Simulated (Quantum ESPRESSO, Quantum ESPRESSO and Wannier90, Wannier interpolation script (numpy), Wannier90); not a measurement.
# Ta: cost and accuracy of the Hall conductivities

Cheaper and tighter settings are run for Ta. Which results move, and what do they cost?

Method: PBE, plane waves, spinors with spin–orbit coupling; Wannier interpolation, in Quantum ESPRESSO and Wannier90.

Report form: the programs' logs are mostly left out.

## 1. Set-up

Symmetry: Im-3m, No. 229, cubic system. Conventional cell: a = 3.303 Å, b = 3.303 Å, c = 3.303 Å, α = 90.00°, β = 90.00°, γ = 90.00°. Nearest to Ta lie 8 Ta at 2.86 Å.

The cell is taken from the Crystallography Open Database. 

## 2. Self-consistent run, Quantum ESPRESSO

Without spin–orbit coupling the spin Hall conductivity of a non-magnetic crystal vanishes, so the run uses two-component states. It also sets the energy scale for the windows of the Wannier step.

scf.in

```
&control
  calculation = 'scf', prefix = 'w', outdir = './tmp', pseudo_dir = './pseudo'
/
&system
  ibrav = 0, nat = 1, ntyp = 1
  ecutwfc = 44
  occupations = 'smearing', smearing = 'fd', degauss = 0.003675
  nbnd = 29
  noncolin = .true., lspinorb = .true.
/
&electrons
  conv_thr = 1e-09, mixing_beta = 0.4, mixing_mode = 'plain', electron_maxstep = 100
/
CELL_PARAMETERS angstrom
 -1.65128000 1.65128000 1.65128000
 1.65128000 -1.65128000 1.65128000
 1.65128000 1.65128000 -1.65128000
ATOMIC_SPECIES
 Ta 1.0 Ta.upf
ATOMIC_POSITIONS crystal
 Ta 0.00000000 0.00000000 0.00000000
K_POINTS automatic
 7 7 7 0 0 0
```

The run is started by

```
$ OMP_NUM_THREADS=1 mpirun -n 4 pw.x -nk 4 -in scf.in > scf.out
```

Wall time 4.7 s (4 MPI ranks of Intel Xeon at 2.70GHz, shared host).

Numbers from this step:

| Item | Value |
| --- | --- |
| Fermi energy | 18.28 eV |

The run, held to time reversal, converged; its Fermi energy lies at 18.28 eV on this program's zero.

## 3. States on the Wannier mesh

This interface needs every point of a uniform mesh, without symmetry, and many empty states for the outer window.

nscf.in

```
&control
  calculation = 'nscf', prefix = 'w', outdir = './tmp', pseudo_dir = './pseudo', verbosity = 'low'
/
&system
  ibrav = 0, nat = 1, ntyp = 1
  ecutwfc = 44
  occupations = 'smearing', smearing = 'fd', degauss = 0.003675
  nbnd = 46
  noncolin = .true., lspinorb = .true.
  nosym = .true., noinv = .true.
/
&electrons
  conv_thr = 1e-09, mixing_beta = 0.4, mixing_mode = 'plain', electron_maxstep = 100, diago_full_acc = .true.
/
CELL_PARAMETERS angstrom
 -1.65128000 1.65128000 1.65128000
 1.65128000 -1.65128000 1.65128000
 1.65128000 1.65128000 -1.65128000
ATOMIC_SPECIES
 Ta 1.0 Ta.upf
ATOMIC_POSITIONS crystal
 Ta 0.00000000 0.00000000 0.00000000
K_POINTS crystal
125
 0.0000000000 0.0000000000 0.0000000000 0.00800000
 0.0000000000 0.0000000000 0.2000000000 0.00800000
 0.0000000000 0.0000000000 0.4000000000 0.00800000
 ... (the rest of the uniform mesh)
```

The run is started by

```
$ OMP_NUM_THREADS=1 mpirun -n 4 pw.x -nk 4 -in nscf.in > nscf.out
```

Elapsed: 32 s, on 4 MPI ranks; 2.1 min of CPU time.

## 4. The interface to Wannier90

Overlaps between neighbouring points give spreads and the position operator; the spin matrices serve the spin current.

pw2wan.in

```
&inputpp
  outdir = './tmp', prefix = 'w', seedname = 'w'
  write_mmn = .true., write_amn = .true., write_spn = .true., spn_formatted = .true.
/
```

The run is started by

```
$ OMP_NUM_THREADS=1 mpirun -n 4 pw2wannier90.x -in pw2wan.in > pw2wannier90.out
```

Run time: 13 s. Hardware: 4 MPI ranks; 50 s of CPU time.

## 5. Wannier90

The subspace is chosen for smoothness across the zone with the frozen states kept; with no localisation steps the functions are the projections of the trial orbitals on that subspace.

w.win

```
num_wann = 18
num_bands = 38
exclude_bands = 1-8
dis_win_max = 58.52
dis_froz_max = 20.28
dis_num_iter = 40
dis_conv_tol = 1e-7
dis_mix_ratio = 0.8
num_iter = 0
conv_tol = 1e-6
conv_window = 4
num_print_cycles = 50
guiding_centres = true
spinors = true
spn_formatted = true
write_u_matrices = true
begin projections
f=0.000000,0.000000,0.000000:s;p;d
end projections
begin unit_cell_cart
ang
 -1.65128000 1.65128000 1.65128000
 1.65128000 -1.65128000 1.65128000
 1.65128000 1.65128000 -1.65128000
end unit_cell_cart
begin atoms_frac
Ta 0.00000000 0.00000000 0.00000000
end atoms_frac
mp_grid = 5 5 5
begin kpoints
 0.0000000000 0.0000000000 0.0000000000
 0.0000000000 0.0000000000 0.2000000000
 0.0000000000 0.0000000000 0.4000000000
 ... (the rest of the uniform mesh)
end kpoints
```

The run is started by

```
$ OMP_NUM_THREADS=1 mpirun -n 4 wannier90.x w > wannier90.out
```

Wannier90's subspace iteration was stopped at its cap, which is common practice; the check of the interpolation is the first test of the model.

Read from the output:

| Quantity | Value |
| --- | --- |
| gauge-invariant spread | 17.22 Å² |
| diagonal spread | 0.002573 Å² |
| off-diagonal spread | 12.11 Å² |
| total spread | 29.33 Å² |

Interpolated by postw90 (geninterp) along a path through the zone, the model misses the run's bands near the Fermi energy by 44 meV r.m.s. (134 meV at most).

## 6. Interpolation on dense meshes

The spin Berry curvature peaks sharply where spin–orbit coupling splits states near the Fermi energy, so the sum is repeated on finer meshes, and a temperature smooths the occupation step.

A script takes Wannier90's subspace and gauge as they are, with no iterations of its own, and reads the exact spin matrices. Pairs of states closer than 0.02 eV are damped in the spin and orbital sums (the key broadening serves the optics alone). Meshes are rounded to multiples of the Wannier mesh, and the results are averaged over the point group, which imposes its zeros and equalities. 

berry.in

```
seed = w
model = wannier90
reduce_mesh = true
fermi_energy = 18.27694
temperature = 100
threads = 4
electrons = 5
meshes = 40 40 40  90 90 90  135 135 135
outer_window = 10.36 58.52
frozen_window = 10.36 20.28
broadening = 0.05
```

The run is started by

```
$ python berry.py berry.in
```

The job ended after 53 s (4 threads; peak memory 0.22 GiB; 2.9 min of CPU time).

Counting electrons on the dense mesh moves the Fermi energy by +157 meV from the typed one; the mesh and smearing of the self-consistent run and the miss of the model all enter. All sums of the script use the moved value.

The model follows the run's bands within 1.5 eV of the Fermi energy to 44 meV r.m.s. and 134 meV at worst, inside the 50 and 400 meV that were set as limits.

On the meshes from coarse to fine the spin Hall component z:xy at 100 K reads -133, -132 and -133 (hbar/e) S/cm. The last step changes it by under 1 %, so at the Fermi energy the sum has settled for this model.

T = 100 K, mesh [135, 135, 135]. The spin Hall conductivity, z:xy = x:yz = y:zx by shift of the Fermi energy, zero at the neutral filling:

```tsv
shift of the Fermi energy (eV)	spin Hall conductivity, z:xy = x:yz = y:zx ((hbar/e) S/cm)
-1.50	612
-1.40	550
-1.35	397
-1.25	134
-1.20	16.6
-1.10	-204
-1.00	-335
-0.95	-375
-0.85	-409
-0.75	-404
-0.70	-411
-0.60	-473
-0.55	-510
-0.45	-488
-0.35	-249
-0.30	-180
-0.20	-127
-0.10	-121
-0.05	-125
0.00	-133
0.05	-144
0.10	-160
0.20	-205
0.30	-270
0.35	-312
0.45	-421
0.55	-586
0.60	-695
0.70	-837
0.75	-868
0.85	-938
0.95	-1002
1.00	-1031
1.10	-1041
1.20	-1005
1.25	-985
1.35	-953
1.40	-940
1.50	-915
```

## 7. Self-consistent run, Quantum ESPRESSO

The chain is run anew with the cutoff, the self-consistent mesh, the Wannier mesh and the top of the frozen window raised together, so their effects aren't told apart.

scf.in: that of step 2 with these lines changed.

```diff
@@ -5,3 +5,3 @@
   ibrav = 0, nat = 1, ntyp = 1
-  ecutwfc = 44
+  ecutwfc = 49
   occupations = 'smearing', smearing = 'fd', degauss = 0.003675
@@ -22,2 +22,2 @@
 K_POINTS automatic
- 7 7 7 0 0 0
+ 9 9 9 0 0 0
```

The run is started by

```
$ OMP_NUM_THREADS=1 mpirun -n 4 pw.x -nk 4 -in scf.in > scf.out
```

It took 7.5 s on 4 MPI ranks; 28 s of CPU time.

This step gave:

- Fermi energy: 18.49 eV

The run, held to time reversal, converged; its Fermi energy lies at 18.49 eV on this program's zero.

Against the run before, the free energy moves by 11 meV an atom.

## 8. Wannier90

Wannier90 is run for this member, with no localisation steps.

w.win: that of step 5 with these lines changed.

```diff
@@ -3,4 +3,4 @@
 exclude_bands = 1-8
-dis_win_max = 58.52
-dis_froz_max = 20.28
+dis_win_max = 58.65
+dis_froz_max = 21.49
 dis_num_iter = 40
@@ -28,7 +28,7 @@
 end atoms_frac
-mp_grid = 5 5 5
+mp_grid = 6 6 6
 begin kpoints
  0.0000000000 0.0000000000 0.0000000000
- 0.0000000000 0.0000000000 0.2000000000
- 0.0000000000 0.0000000000 0.4000000000
+ 0.0000000000 0.0000000000 0.1666666667
+ 0.0000000000 0.0000000000 0.3333333333
  ... (the rest of the uniform mesh)
```

The run is started by

```
$ OMP_NUM_THREADS=1 mpirun -n 4 wannier90.x w > wannier90.out
```

Wannier90's subspace iteration was stopped at its cap, which is common practice; the check of the interpolation is the first test of the model.

Numbers from this step:

| Quantity | Value |
| --- | --- |
| gauge-invariant spread | 17.96 Å² |
| diagonal spread | 0.003535 Å² |
| off-diagonal spread | 12.87 Å² |
| total spread | 30.83 Å² |

Interpolated by postw90 (geninterp) along a path through the zone, the model misses the run's bands near the Fermi energy by 18 meV r.m.s. (59 meV at most).

## 9. Sums over the zone

The same sums are made on Wannier90's model.

berry.in

```
seed = w
model = wannier90
reduce_mesh = true
fermi_energy = 18.48817
temperature = 100
threads = 4
electrons = 5
meshes = 42 42 42  90 90 90  132 132 132
outer_window = 10.36 58.65
frozen_window = 10.36 21.49
broadening = 0.05
```

The run is started by

```
$ python berry.py berry.in
```

Wall time 53 s (4 threads); peak memory 0.33 GiB; 3.1 min of CPU time.

Counting electrons on the dense mesh moves the Fermi energy by -68 meV from the typed one; the mesh and smearing of the self-consistent run and the miss of the model all enter. All sums of the script use the moved value.

The model follows the run's bands within 1.5 eV of the Fermi energy to 18 meV r.m.s. and 59 meV at worst, inside the 50 and 400 meV that were set as limits.

On the meshes from coarse to fine the spin Hall component z:xy at 100 K reads -118, -119 and -118 (hbar/e) S/cm. The last step changes it by under 1 %, so at the Fermi energy the sum has settled for this model.

## 10. The state with spin–orbit coupling, Quantum ESPRESSO

scf.in: that of step 7 with these lines changed.

```diff
@@ -5,3 +5,3 @@
   ibrav = 0, nat = 1, ntyp = 1
-  ecutwfc = 49
+  ecutwfc = 58
   occupations = 'smearing', smearing = 'fd', degauss = 0.003675
@@ -22,2 +22,2 @@
 K_POINTS automatic
- 9 9 9 0 0 0
+ 11 11 11 0 0 0
```

The run is started by

```
$ OMP_NUM_THREADS=1 mpirun -n 4 pw.x -nk 4 -in scf.in > scf.out
```

Wall time 15 s (4 MPI ranks).

Read from the output:

```yaml
fermi_energy: 18.43 eV
```

The run, held to time reversal, converged; its Fermi energy lies at 18.43 eV on this program's zero.

Against the run before, the free energy moves by -26 meV an atom.

## 11. Wannier90

w.win: that of step 8 with these lines changed.

```diff
@@ -3,4 +3,4 @@
 exclude_bands = 1-8
-dis_win_max = 58.65
-dis_froz_max = 21.49
+dis_win_max = 57.92
+dis_froz_max = 22.43
 dis_num_iter = 40
@@ -28,7 +28,7 @@
 end atoms_frac
-mp_grid = 6 6 6
+mp_grid = 7 7 7
 begin kpoints
  0.0000000000 0.0000000000 0.0000000000
- 0.0000000000 0.0000000000 0.1666666667
- 0.0000000000 0.0000000000 0.3333333333
+ 0.0000000000 0.0000000000 0.1428571429
+ 0.0000000000 0.0000000000 0.2857142857
  ... (the rest of the uniform mesh)
```

The run is started by

```
$ OMP_NUM_THREADS=1 mpirun -n 4 wannier90.x w > wannier90.out
```

Wannier90's subspace iteration was stopped at its cap, which is common practice; the check of the interpolation is the first test of the model.

Read from the output:

```yaml
gauge_invariant_spread: 18.52 Å²
diagonal_spread: 0.003554 Å²
off_diagonal_spread: 13.32 Å²
total_spread: 31.84 Å²
```

Interpolated by postw90 (geninterp) along a path through the zone, the model misses the run's bands near the Fermi energy by 13 meV r.m.s. (63 meV at most).

## 12. Interpolation on dense meshes

berry.in

```
seed = w
model = wannier90
reduce_mesh = true
fermi_energy = 18.42880
temperature = 100
threads = 4
electrons = 5
meshes = 42 42 42  91 91 91  133 133 133
outer_window = 10.36 57.92
frozen_window = 10.36 22.43
broadening = 0.05
```

The run is started by

```
$ python berry.py berry.in
```

Run time: 59 s. Hardware: 4 threads; peak memory 0.49 GiB.

The model follows the run's bands within 1.5 eV of the Fermi energy to 13 meV r.m.s. and 63 meV at worst, inside the 50 and 400 meV that were set as limits.

On the meshes from coarse to fine the spin Hall component z:xy at 100 K reads -110, -111 and -111 (hbar/e) S/cm. The last step changes it by under 1 %, so at the Fermi energy the sum has settled for this model.

## 13. The runs together

```tsv
run	spin Hall conductivity ((hbar/e) S/cm)	miss along the path near the Fermi energy, r.m.s. (eV)
598.7 eV, SCF 7×7×7, Wannier 5×5×5	-133	0.0444
666.7 eV, SCF 9×9×9, Wannier 6×6×6	-118	0.0176
789.1 eV, SCF 11×11×11, Wannier 7×7×7	-111	0.0129
```

The runs together, line z:xy. Spin Hall conductivity, z:xy against shift of the Fermi energy, zero at the neutral filling; values in (hbar/e) S/cm:

```tsv
shift of the Fermi energy (eV)	598.7 eV, SCF 7×7×7, Wannier 5×5×5	666.7 eV, SCF 9×9×9, Wannier 6×6×6	789.1 eV, SCF 11×11×11, Wannier 7×7×7
-1.50	612	565	550
-1.40	550	534	476
-1.30	262	286	227
-1.20	16.6	43.5	5.5
-1.10	-204	-175	-194
-1.00	-335	-261	-262
-0.90	-401	-273	-269
-0.80	-402	-294	-277
-0.65	-419	-354	-324
-0.55	-510	-479	-460
-0.45	-488	-444	-425
-0.35	-249	-220	-198
-0.25	-145	-117	-104
-0.15	-121	-98.5	-88.4
-0.05	-125	-108	-99.2
0.00	-133	-118	-111
0.05	-144	-132	-126
0.15	-180	-170	-169
0.25	-234	-227	-230
0.35	-312	-305	-313
0.45	-421	-414	-424
0.55	-586	-572	-580
0.65	-792	-794	-793
0.80	-904	-931	-937
0.90	-971	-1000	-1010
1.00	-1031	-1065	-1078
1.10	-1041	-1080	-1092
1.20	-1005	-1034	-1049
1.30	-969	-992	-1013
1.40	-940	-962	-984
1.50	-915	-938	-958
```

## 14. Summary of results

- spin Hall conductivity z:xy, 598.7 eV, SCF 7×7×7, Wannier 5×5×5: -133 (hbar/e) S/cm
- spin Hall conductivity z:xy, 666.7 eV, SCF 9×9×9, Wannier 6×6×6: -118 (hbar/e) S/cm
- spin Hall conductivity z:xy, 789.1 eV, SCF 11×11×11, Wannier 7×7×7: -111 (hbar/e) S/cm

From the first to the last of the runs compared the spin Hall conductivity goes from -133 to -111 (hbar/e) S/cm; the last two runs agree within 7 %. Only the intrinsic part is computed; wherever there are carriers, scattering adds side-jump and skew parts of either sign.

[Logs and program files are shortened in this print: banners, set-up blocks, solver, clock and traceback lines can be left out without a mark of their own.]

[Logs are printed without paths, hosts, clocks, repeated set-up lines and the standing remarks that a program may print on its own settings, such as how far it seeks lower states.]

[Hosts, paths, dates, database ids (printed as entryN), source tags and the programs' standing remarks are cut or masked in the printed files.]

[Where a cell is said to come from a database of computed structures, the database is the Materials Project.]

[Lattice constants of own cells that a recipe calls measured were typed without a cited source.]

[This study's Quantum ESPRESSO runs used version 7.5.]
